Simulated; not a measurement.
# FeO: which magnetic order is lowest, part 2 of 2

A self-consistent run ends on one state, which hangs on the start. Several orders of FeO are therefore started and their energies compared.

Plane-wave spin-polarised DFT; first run at PBEsol with U = 4.5 eV on Fe d; each input names its own settings.

So far, largest site moment (μB): step 2 (start 1: ferro ++) 3.42; step 3 (order 2, typed as antiferro q=(1/2,1/2,0) +−+−) 3.41.

In doubt: warnings of the run leave room for a lower electronic state (step 8), so energies may not be the lowest and differences between runs may mislead.

**4. Run 3 (antiferro +−)**

Level of this step: PBEsol with U = 4.5 eV on Fe d; plane-wave spin-polarised DFT, collinear, PAW, self-consistent single point; PAW set soft_1.

The density is converged from the given moments; the state reached depends on that start.

The shells start from the occupation matrices of the lowest run so far, in the hope that the orders share one orbital state.

input.yaml reads:

```yaml
crystal:
  lattice:
    - [2.6281662533, -1.6021035014, 0.0]
    - [2.6281662533, 1.6021035014, 0.0]
    - [-1.3498295265, 0.0, 5.080058609]
  atoms:
    - { symbol: Fe, position: [0.5, 0.5, 0.5], spin: 4.0 }
    - { symbol: Fe, position: [0.0, 0.0, 0.0], spin: -4.0 }
    - { symbol: O, position: [0.75, 0.75, 0.25] }
    - { symbol: O, position: [0.25, 0.25, 0.75] }
magnetization:
  spin_polarized: true
kpoints:
  mp_grid: { grid: [10, 10, 6] }
hamiltonian:
  xc: pbesol
  hubbard:
    occupation_matrices:
      a0_more:
        matrix:
          - [0.9971, -0.0005, 0.0, 0.0003, 0.0]
          - [-0.0005, 0.9948, 0.0, -0.0019, 0.0]
          - [0.0, 0.0, 0.9965, 0.0, 0.0002]
          - [0.0003, -0.0019, 0.0, 0.9964, 0.0]
          - [0.0, 0.0, 0.0002, 0.0, 0.9967]
      a0_less:
        matrix:
          - [0.3229, -0.2458, -0.0001, 0.3576, -0.0001]
          - [-0.2458, 0.3257, 0.0001, -0.2744, 0.0001]
          - [-0.0001, 0.0001, 0.0652, -0.0001, -0.0186]
          - [0.3576, -0.2744, -0.0001, 0.5146, -0.0001]
          - [-0.0001, 0.0001, -0.0186, -0.0001, 0.0553]
      a1_more:
        matrix:
          - [0.9971, -0.0005, 0.0, 0.0003, 0.0]
          - [-0.0005, 0.9948, 0.0, -0.0019, 0.0]
          - [0.0, 0.0, 0.9965, 0.0, 0.0002]
          - [0.0003, -0.0019, 0.0, 0.9964, 0.0]
          - [0.0, 0.0, 0.0002, 0.0, 0.9967]
      a1_less:
        matrix:
          - [0.3229, -0.2458, 0.0001, 0.3576, 0.0001]
          - [-0.2458, 0.3257, -0.0001, -0.2744, -0.0001]
          - [0.0001, -0.0001, 0.0652, 0.0001, -0.0186]
          - [0.3576, -0.2744, 0.0001, 0.5146, 0.0001]
          - [0.0001, -0.0001, -0.0186, 0.0001, 0.0553]
    sites:
      - { site: 0, l: d, u_eff: 4.5, starting_ns: [{ spin: up, occupation_matrix: a0_more }, { spin: down, occupation_matrix: a0_less }] }
      - { site: 1, l: d, u_eff: 4.5, starting_ns: [{ spin: up, occupation_matrix: a1_less }, { spin: down, occupation_matrix: a1_more }] }
    projectors: ortho-atomic
  pseudopotentials: { kind: paw, paw: { folder: soft_1 }, xc_functional: pbe }
scf:
  occupations: { method: fermi_dirac, width: 0.05 }
  lower_state_search: "off"
checkpoint:
  write: ground.run
  compress: false
  write_wavefunctions: false
  write_every: 100000
```

Started as:

```console
> dft run input.yaml --threads 4 --pin off --max-ram 8192MiB --backend cpu --events-out ev --progress --plain --runs-dir out
```

Numbers of over 12 decimals in the logs are rounded to 6 here.

The program printed:

```text
[...]
Crystal: 4 atoms, lattice volume = 42.780 Å³
Basis set: ecut = 420 eV, 837 PW (Γ)
Bands: 32, of which v1, the nominal top of the filled ones, is band 22 counted from 1 (21 counted from 0)
Symmetry: 2 space group operations
k-points: 304 of 600
[...]
Starting moments: Σ|m| = 8 μB on 2 of 4 sites
[...]
Free energy (F): -10015.033521 eV
[...]
Internal energy: -10015.033521 eV  (E = F + TS)
E sigma→0 (E₀):  -10015.033521 eV
Fermi energy:    12.553267 eV
[...]
--- Specified on-site occupations, and those of the state reported ---
  electrons in the specified blocks: 12.5304 specified, 12.5759 found
[...]
Occupation matrices written to <dir>
[key lines of the parts left out:]
SCF converged after 24 iterations
Magnetization: -0.0000 μB (22.0000 up, 22.0000 down)
```

The job ended after 27 s (4 threads of Arm Neoverse V1, shared host; peak memory 0.9 GiB).

Site moment by atom:

```csv
atom,site moment (μB)
Fe1,3.38
Fe2,-3.38
O3,0.00
O4,0.00
```

The run ends antiferromagnetic, with moments up to 3.38 μB, 32.3 meV an atom below the first run in free energy.

**5. Order 4, typed as antiferro q=(1/2,1/2,1/2) +−+−**

To compare like with like, the orbital state of the lowest run so far is carried over.

The cell is doubled to 8 atoms to hold this order.

input.yaml reads:

```yaml
crystal:
  lattice:
    - [5.2563325066, -3.2042070028, 0.0]
    - [5.2563325066, 0.0, 0.0]
    - [1.2783367268, -1.6021035014, 5.080058609]
  atoms:
    - { symbol: Fe, position: [0.75, 0.5, 0.5], spin: 4.0 }
    - { symbol: Fe, position: [0.25, 0.5, 0.5], spin: -4.0 }
    - { symbol: Fe, position: [0.0, 0.0, 0.0], spin: 4.0 }
    - { symbol: Fe, position: [0.5, 0.0, 0.0], spin: -4.0 }
    - { symbol: O, position: [0.875, 0.75, 0.25] }
    - { symbol: O, position: [0.375, 0.75, 0.25] }
    - { symbol: O, position: [0.625, 0.25, 0.75] }
    - { symbol: O, position: [0.125, 0.25, 0.75] }
magnetization:
  spin_polarized: true
kpoints:
  mp_grid: { grid: [10, 10, 10] }
hamiltonian:
  xc: pbesol
  hubbard:
    occupation_matrices:
      a0_more:
        matrix:
          - [0.9976, -0.0003, 0.0, 0.0, 0.0]
          - [-0.0003, 0.9936, 0.0, -0.0029, 0.0]
          - [0.0, 0.0, 0.9964, 0.0, 0.0013]
          - [0.0, -0.0029, 0.0, 0.9959, 0.0]
          - [0.0, 0.0, 0.0013, 0.0, 0.9963]
      a0_less:
        matrix:
          - [0.3516, -0.2525, 0.0, 0.3672, 0.0]
          - [-0.2525, 0.3299, 0.0, -0.2531, 0.0]
          - [0.0, 0.0, 0.0667, 0.0, -0.0231]
          - [0.3672, -0.2531, 0.0, 0.4987, 0.0]
          - [0.0, 0.0, -0.0231, 0.0, 0.0612]
      a1_more:
        matrix:
          - [0.9976, -0.0003, 0.0, 0.0, 0.0]
          - [-0.0003, 0.9936, 0.0, -0.0029, 0.0]
          - [0.0, 0.0, 0.9964, 0.0, 0.0013]
          - [0.0, -0.0029, 0.0, 0.9959, 0.0]
          - [0.0, 0.0, 0.0013, 0.0, 0.9963]
      a1_less:
        matrix:
          - [0.3516, -0.2525, 0.0, 0.3672, 0.0]
          - [-0.2525, 0.3299, 0.0, -0.2531, 0.0]
          - [0.0, 0.0, 0.0667, 0.0, -0.0231]
          - [0.3672, -0.2531, 0.0, 0.4987, 0.0]
          - [0.0, 0.0, -0.0231, 0.0, 0.0612]
    sites:
      - { site: 0, l: d, u_eff: 4.5, starting_ns: [{ spin: up, occupation_matrix: a0_more }, { spin: down, occupation_matrix: a0_less }] }
      - { site: 1, l: d, u_eff: 4.5, starting_ns: [{ spin: up, occupation_matrix: a0_less }, { spin: down, occupation_matrix: a0_more }] }
      - { site: 2, l: d, u_eff: 4.5, starting_ns: [{ spin: up, occupation_matrix: a1_more }, { spin: down, occupation_matrix: a1_less }] }
      - { site: 3, l: d, u_eff: 4.5, starting_ns: [{ spin: up, occupation_matrix: a1_less }, { spin: down, occupation_matrix: a1_more }] }
    projectors: ortho-atomic
  pseudopotentials: { kind: paw, paw: { folder: soft_1 }, xc_functional: pbe }
scf:
  occupations: { method: fermi_dirac, width: 0.05 }
  lower_state_search: "off"
checkpoint:
  write: ground.run
  compress: false
  write_wavefunctions: false
  write_every: 100000
```

The program printed:

```text
[...]
Crystal: 8 atoms, lattice volume = 85.560 Å³
Basis set: ecut = 420 eV, 1687 PW (Γ)
Bands: 63, of which v1, the nominal top of the filled ones, is band 44 counted from 1 (43 counted from 0)
Symmetry: 4 space group operations
[...]
k-points: 282 of 1000
[...]
Starting moments: Σ|m| = 16 μB on 4 of 8 sites
[...]
Free energy (F): -20029.989529 eV
[...]
Internal energy: -20029.989529 eV  (E = F + TS)
E sigma→0 (E₀):  -20029.989529 eV
Fermi energy:    12.570614 eV
[...]
--- Specified on-site occupations, and those of the state reported ---
  electrons in the specified blocks: 25.1516 specified, 25.1091 found
[...]
Occupation matrices written to <dir>
[key lines of the parts left out:]
SCF converged after 34 iterations
Magnetization: -0.0000 μB (44.0000 up, 44.0000 down)
```

It took 2.6 min on 4 threads; peak memory 2.4 GiB.

The run ends antiferromagnetic, with moments up to 3.39 μB, 22.7 meV an atom below the first run in free energy.

**6. Run 5 (antiferro q=(0,1/2,1/2) +−−+)**

The shells start from the occupation matrices of the lowest run so far, in the hope that the orders share one orbital state.

This order needs a doubled cell of 8 atoms.

This run holds the same structure in another cell (a 6.156 → 3.078 Å, b 5.256 → 6.156 Å, α 76.5 → 69.4°, β 69.4 → 87.3°, γ 31.4 → 62.7°).

input.yaml, as its differences from that of step 5:

```diff
@@ -2,14 +2,14 @@
   lattice:
-    - [5.2563325066, -3.2042070028, 0.0]
-    - [5.2563325066, 0.0, 0.0]
-    - [1.2783367268, -1.6021035014, 5.080058609]
+    - [2.6281662533, -1.6021035014, 0.0]
+    - [5.2563325066, 3.2042070028, 0.0]
+    - [1.2783367268, 1.6021035014, 5.080058609]
   atoms:
-    - { symbol: Fe, position: [0.75, 0.5, 0.5], spin: 4.0 }
-    - { symbol: Fe, position: [0.25, 0.5, 0.5], spin: -4.0 }
-    - { symbol: Fe, position: [0.0, 0.0, 0.0], spin: 4.0 }
-    - { symbol: Fe, position: [0.5, 0.0, 0.0], spin: -4.0 }
-    - { symbol: O, position: [0.875, 0.75, 0.25] }
-    - { symbol: O, position: [0.375, 0.75, 0.25] }
-    - { symbol: O, position: [0.625, 0.25, 0.75] }
-    - { symbol: O, position: [0.125, 0.25, 0.75] }
+    - { symbol: Fe, position: [0.5, 0.0, 0.5], spin: 4.0 }
+    - { symbol: Fe, position: [0.5, 0.5, 0.5], spin: -4.0 }
+    - { symbol: Fe, position: [0.0, 0.0, 0.0], spin: -4.0 }
+    - { symbol: Fe, position: [0.0, 0.5, 0.0], spin: 4.0 }
+    - { symbol: O, position: [0.75, 0.25, 0.25] }
+    - { symbol: O, position: [0.75, 0.75, 0.25] }
+    - { symbol: O, position: [0.25, 0.75, 0.75] }
+    - { symbol: O, position: [0.25, 0.25, 0.75] }
 magnetization:
@@ -53,4 +53,4 @@
       - { site: 1, l: d, u_eff: 4.5, starting_ns: [{ spin: up, occupation_matrix: a0_less }, { spin: down, occupation_matrix: a0_more }] }
-      - { site: 2, l: d, u_eff: 4.5, starting_ns: [{ spin: up, occupation_matrix: a1_more }, { spin: down, occupation_matrix: a1_less }] }
-      - { site: 3, l: d, u_eff: 4.5, starting_ns: [{ spin: up, occupation_matrix: a1_less }, { spin: down, occupation_matrix: a1_more }] }
+      - { site: 2, l: d, u_eff: 4.5, starting_ns: [{ spin: up, occupation_matrix: a1_less }, { spin: down, occupation_matrix: a1_more }] }
+      - { site: 3, l: d, u_eff: 4.5, starting_ns: [{ spin: up, occupation_matrix: a1_more }, { spin: down, occupation_matrix: a1_less }] }
     projectors: ortho-atomic
```

The program printed:

```text
Warning: crystal.symmetry: narrowed to the stabiliser of the occupation matrices — unitary ops 8 → 4, anti-unitary 8 → 4; lowered by the specified shells (site 0, l: d), (site 1, l: d), (site 2, l: d), (site 3, l: d); largest admitted image defect 4.4e-16, smallest excluded 2.9e-2 — at a splitting's scale: the group the occupation matrices' own texture admits
Engine: dft, aarch64-unknown-linux-gnu
Pseudopotentials: kind: paw
Pseudopotential: Fe, paw, valence charge 16, recommended cutoff 420 eV (normal), soft_1/Fe.paw
[...]
SCF iter  49: F=—  HF=-20029.839657 eV  |F-HF|=—  |Δ(HF+E_count)|=   4.45e-6  Δρ=1.13e-5 (↑1.13e-5 ↓1.13e-5)  dr2=6.66e-8  dr2_m=4.75e-8  M=0.000 μB ∫|m|=15.554 μB  β_m=0.38  ethr=8.39e-11  ⟨swp⟩=3.3  Hψ=156961  notcnv=0
SCF iter  50: F=—  HF=-20029.839655 eV  |F-HF|=—  |Δ(HF+E_count)|=   1.72e-6  Δρ=1.07e-5 (↑1.07e-5 ↓1.07e-5)  dr2=5.94e-8  dr2_m=4.30e-8  M=-0.000 μB ∫|m|=15.554 μB  β_m=0.10  ethr=7.57e-11  ⟨swp⟩=3.0  Hψ=156270  notcnv=0
Error: SIGTERM received: cancelled by the caller after 50 completed SCF iterations
```

The job ended after 6.4 min (4 threads; peak memory 4 GiB).

Residual by cycle:

cycle, log10 residual and a bar from the least value:
```
        1        1.3 ##############################
        5       -2.0 ##################
       10       -5.9 #####
       14       -6.2 ###
       19       -5.6 ######
       23       -5.0 ########
       28       -6.2 ###
       32       -5.3 #######
       37       -5.9 #####
       41       -6.9 #
       46       -7.1 #
       50       -7.2
```

The run was cut off at its time limit.

After 50 cycles the residual stands at 5.9e-8.

The program's message: “Error: SIGTERM received: cancelled by the caller after 50 completed SCF iterations”

**7. Order 6, typed as antiferro q=(1/2,1/2,0) +−+−**

An open shell under U can end in several orbital states, so this order is run again from the occupation matrices of the lowest run so far.

input.yaml, as its differences from that of step 6:

```diff
@@ -2,14 +2,14 @@
   lattice:
-    - [2.6281662533, -1.6021035014, 0.0]
-    - [5.2563325066, 3.2042070028, 0.0]
-    - [1.2783367268, 1.6021035014, 5.080058609]
+    - [5.2563325066, -3.2042070028, 0.0]
+    - [5.2563325066, 0.0, 0.0]
+    - [-1.3498295265, 0.0, 5.080058609]
   atoms:
-    - { symbol: Fe, position: [0.5, 0.0, 0.5], spin: 4.0 }
+    - { symbol: Fe, position: [0.0, 0.5, 0.5], spin: 4.0 }
     - { symbol: Fe, position: [0.5, 0.5, 0.5], spin: -4.0 }
-    - { symbol: Fe, position: [0.0, 0.0, 0.0], spin: -4.0 }
-    - { symbol: Fe, position: [0.0, 0.5, 0.0], spin: 4.0 }
-    - { symbol: O, position: [0.75, 0.25, 0.25] }
-    - { symbol: O, position: [0.75, 0.75, 0.25] }
-    - { symbol: O, position: [0.25, 0.75, 0.75] }
-    - { symbol: O, position: [0.25, 0.25, 0.75] }
+    - { symbol: Fe, position: [0.0, 0.0, 0.0], spin: 4.0 }
+    - { symbol: Fe, position: [0.5, 0.0, 0.0], spin: -4.0 }
+    - { symbol: O, position: [0.0, 0.75, 0.25] }
+    - { symbol: O, position: [0.5, 0.75, 0.25] }
+    - { symbol: O, position: [0.0, 0.25, 0.75] }
+    - { symbol: O, position: [0.5, 0.25, 0.75] }
 magnetization:
@@ -17,3 +17,3 @@
 kpoints:
-  mp_grid: { grid: [10, 10, 10] }
+  mp_grid: { grid: [5, 10, 6] }
 hamiltonian:
@@ -53,4 +53,4 @@
       - { site: 1, l: d, u_eff: 4.5, starting_ns: [{ spin: up, occupation_matrix: a0_less }, { spin: down, occupation_matrix: a0_more }] }
-      - { site: 2, l: d, u_eff: 4.5, starting_ns: [{ spin: up, occupation_matrix: a1_less }, { spin: down, occupation_matrix: a1_more }] }
-      - { site: 3, l: d, u_eff: 4.5, starting_ns: [{ spin: up, occupation_matrix: a1_more }, { spin: down, occupation_matrix: a1_less }] }
+      - { site: 2, l: d, u_eff: 4.5, starting_ns: [{ spin: up, occupation_matrix: a1_more }, { spin: down, occupation_matrix: a1_less }] }
+      - { site: 3, l: d, u_eff: 4.5, starting_ns: [{ spin: up, occupation_matrix: a1_less }, { spin: down, occupation_matrix: a1_more }] }
     projectors: ortho-atomic
```

The program printed:

```text
[...]
Crystal: 8 atoms, lattice volume = 85.560 Å³
Basis set: ecut = 420 eV, 1689 PW (Γ)
Bands: 63, of which v1, the nominal top of the filled ones, is band 44 counted from 1 (43 counted from 0)
Symmetry: 8 space group operations
k-points: 96 of 300
[...]
Starting moments: Σ|m| = 16 μB on 4 of 8 sites
[...]
Free energy (F): -20029.895579 eV
[...]
Internal energy: -20029.895577 eV  (E = F + TS)
E sigma→0 (E₀):  -20029.895578 eV
Entropy (-TS):   -0.000002 eV (-0.000 meV/atom)
Fermi energy:    12.770666 eV
[...]
--- Specified on-site occupations, and those of the state reported ---
  electrons in the specified blocks: 25.1516 specified, 25.0618 found
[...]
Occupation matrices written to <dir>
[key lines of the parts left out:]
SCF converged after 22 iterations
Magnetization: 0.0000 μB (44.0000 up, 44.0000 down)
```

Elapsed: 34 s, on 4 threads; peak memory 1.1 GiB.

The run ends antiferromagnetic, with moments up to 3.41 μB, 10.9 meV an atom below the first run in free energy.

It ends on the same state as the earlier run of this order.

**8. Start 7: ferro ++**

The same order again, its shells started from the orbital state of the lowest run.

input.yaml reads:

```yaml
crystal:
  lattice:
    - [2.6281662533, -1.6021035014, 0.0]
    - [2.6281662533, 1.6021035014, 0.0]
    - [-1.3498295265, 0.0, 5.080058609]
  atoms:
    - { symbol: Fe, position: [0.5, 0.5, 0.5], spin: 4.0 }
    - { symbol: Fe, position: [0.0, 0.0, 0.0], spin: 4.0 }
    - { symbol: O, position: [0.75, 0.75, 0.25] }
    - { symbol: O, position: [0.25, 0.25, 0.75] }
magnetization:
  spin_polarized: true
kpoints:
  mp_grid: { grid: [10, 10, 6] }
hamiltonian:
  xc: pbesol
  hubbard:
    occupation_matrices:
      a0_more:
        matrix:
          - [0.9976, -0.0003, 0.0, 0.0, 0.0]
          - [-0.0003, 0.9936, 0.0, -0.0029, 0.0]
          - [0.0, 0.0, 0.9964, 0.0, 0.0013]
          - [0.0, -0.0029, 0.0, 0.9959, 0.0]
          - [0.0, 0.0, 0.0013, 0.0, 0.9963]
      a0_less:
        matrix:
          - [0.3516, -0.2525, 0.0, 0.3672, 0.0]
          - [-0.2525, 0.3299, 0.0, -0.2531, 0.0]
          - [0.0, 0.0, 0.0667, 0.0, -0.0231]
          - [0.3672, -0.2531, 0.0, 0.4987, 0.0]
          - [0.0, 0.0, -0.0231, 0.0, 0.0612]
      a1_more:
        matrix:
          - [0.9976, -0.0003, 0.0, 0.0, 0.0]
          - [-0.0003, 0.9936, 0.0, -0.0029, 0.0]
          - [0.0, 0.0, 0.9964, 0.0, 0.0013]
          - [0.0, -0.0029, 0.0, 0.9959, 0.0]
          - [0.0, 0.0, 0.0013, 0.0, 0.9963]
      a1_less:
        matrix:
          - [0.3516, -0.2525, 0.0, 0.3672, 0.0]
          - [-0.2525, 0.3299, 0.0, -0.2531, 0.0]
          - [0.0, 0.0, 0.0667, 0.0, -0.0231]
          - [0.3672, -0.2531, 0.0, 0.4987, 0.0]
          - [0.0, 0.0, -0.0231, 0.0, 0.0612]
    sites:
      - { site: 0, l: d, u_eff: 4.5, starting_ns: [{ spin: up, occupation_matrix: a0_more }, { spin: down, occupation_matrix: a0_less }] }
      - { site: 1, l: d, u_eff: 4.5, starting_ns: [{ spin: up, occupation_matrix: a1_more }, { spin: down, occupation_matrix: a1_less }] }
    projectors: ortho-atomic
  pseudopotentials: { kind: paw, paw: { folder: soft_1 }, xc_functional: pbe }
scf:
  occupations: { method: fermi_dirac, width: 0.05 }
  lower_state_search: "off"
checkpoint:
  write: ground.run
  compress: false
  write_wavefunctions: false
  write_every: 100000
```

The program printed:

```text
[...]
Crystal: 4 atoms, lattice volume = 42.780 Å³
Basis set: ecut = 420 eV, 837 PW (Γ)
Bands: 32, of which v1, the nominal top of the filled ones, is band 22 counted from 1 (21 counted from 0)
Symmetry: 8 space group operations
[...]
k-points: 172 of 600
[...]
Starting moments: Σ|m| = 8 μB on 2 of 4 sites
[...]
Free energy (F): -10014.893410 eV
[...]
Internal energy: -10014.893406 eV  (E = F + TS)
E sigma→0 (E₀):  -10014.893408 eV
Entropy (-TS):   -0.000004 eV (-0.001 meV/atom)
Fermi energy:    12.600671 eV
[...]
--- Specified on-site occupations, and those of the state reported ---
  electrons in the specified blocks: 12.5758 specified, 12.5369 found
[...]
Occupation matrices written to <dir>
[key lines of the parts left out:]
SCF converged after 21 iterations
Magnetization: 8.0000 μB (26.0000 up, 18.0000 down)
```

The job ended after 14 s (4 threads; peak memory 0.62 GiB).

The run ends ferromagnetic, with moments up to 3.42 μB, 2.68 meV an atom above the first run in free energy.

It lies 2.68 meV an atom above the earlier run of this order.

**9. Ranking**

Lowest of the starts tried; no proof of the ground state. Ranking, by row:

```
                   typed order        final state  order kept  energy over the lowest (meV an atom)  energy (meV a magnetic atom)  largest moment (μB)  net moment (μB a cell)  atoms
                  antiferro +-  antiferromagnetic         yes                                     0                             0                3.378                       0      4
antiferro q=(1/2,1/2,1/2) +-+-  antiferromagnetic         yes                                 9.689                         19.38                3.392                       0      8
  antiferro q=(1/2,1/2,0) +-+-  antiferromagnetic         yes                                 21.43                         42.87                 3.41                       0      8
                      ferro ++      ferromagnetic         yes                                 32.35                         64.69                3.424                       8      4
```

**10. Do the couplings give these energies?**

Couplings from a run on the lowest state (constrained moments), for some of the shells:

```csv
pair,distance (Å),mean J (meV),range within the shell (meV)
Fe–Fe,3.08,-1.73,0.20
Fe–Fe,3.20,-6.1e-4,0.21
Fe–Fe,4.17,-4.84,0
Fe–Fe,4.53,-3.81,0
Fe–Fe,5.26,-0.0215,0.0074
Fe–Fe,5.48,-0.00754,0
Fe–Fe,6.16,-0.0911,0.0053
Fe–Fe,6.41,-0.111,0
```

With E = −Σ J e·e over ordered pairs, summed pair by pair out to 9.97 Å, the orders cost (meV a magnetic atom):

| typed order | self-consistent | from the couplings |
| --- | --- | --- |
| antiferro +- | 0.0 | 0.0 |
| antiferro q=(1/2,1/2,1/2) +-+- | 19.4 | 19.3 |
| antiferro q=(1/2,1/2,0) +-+- | 42.9 | 36.5 |
| ferro ++ | 64.7 | 66.6 |

**11. Results**

* lowest state found: antiferromagnetic (typed antiferro +−)
* largest site moment in that state: 3.38 μB
* net moment a cell in that state: 0 μB
* next state: antiferromagnetic, 19.4 meV a magnetic atom higher

In words: Of the runs that finished, the antiferromagnetic state from the start «antiferro +−» lies lowest, with moments up to 3.38 μB, 19 meV a magnetic atom below the next, another antiferromagnetic state. The moments on Fe change by no more than 2 % between the orders, so they keep their size. The couplings rank the orders as the self-consistent runs do; the largest miss is 6.37 meV, on an order at 42.9 meV. Not in the ranking, since the run did not finish: «antiferro q=(0,1/2,1/2) +−−+».

To bear in mind: The k meshes of the cells are not all equivalent, which blurs small differences. Only the starts of this study were tried, which is no proof of the ground state: further patterns and wavevectors are not in the ranking. The cell is a computed entry of a database, at its computed volume; whether it is the phase that this substance takes at low temperature was not checked, so the results belong to this structure alone. The program's own search for lower states was off in the run that this rests on.

[Logs and program files are shortened in this print: banners, set-up blocks, solver, clock and traceback lines can be left out without a mark of their own.]

[Logs are printed without paths, hosts, clocks, repeated set-up lines and the standing remarks that a program may print on its own settings, such as how far it seeks lower states.]

[Hosts, paths, dates, database ids (printed as entryN), source tags and the programs' standing remarks are cut or masked in the printed files.]

[Where a cell is said to come from a database of computed structures, the database is the Materials Project.]
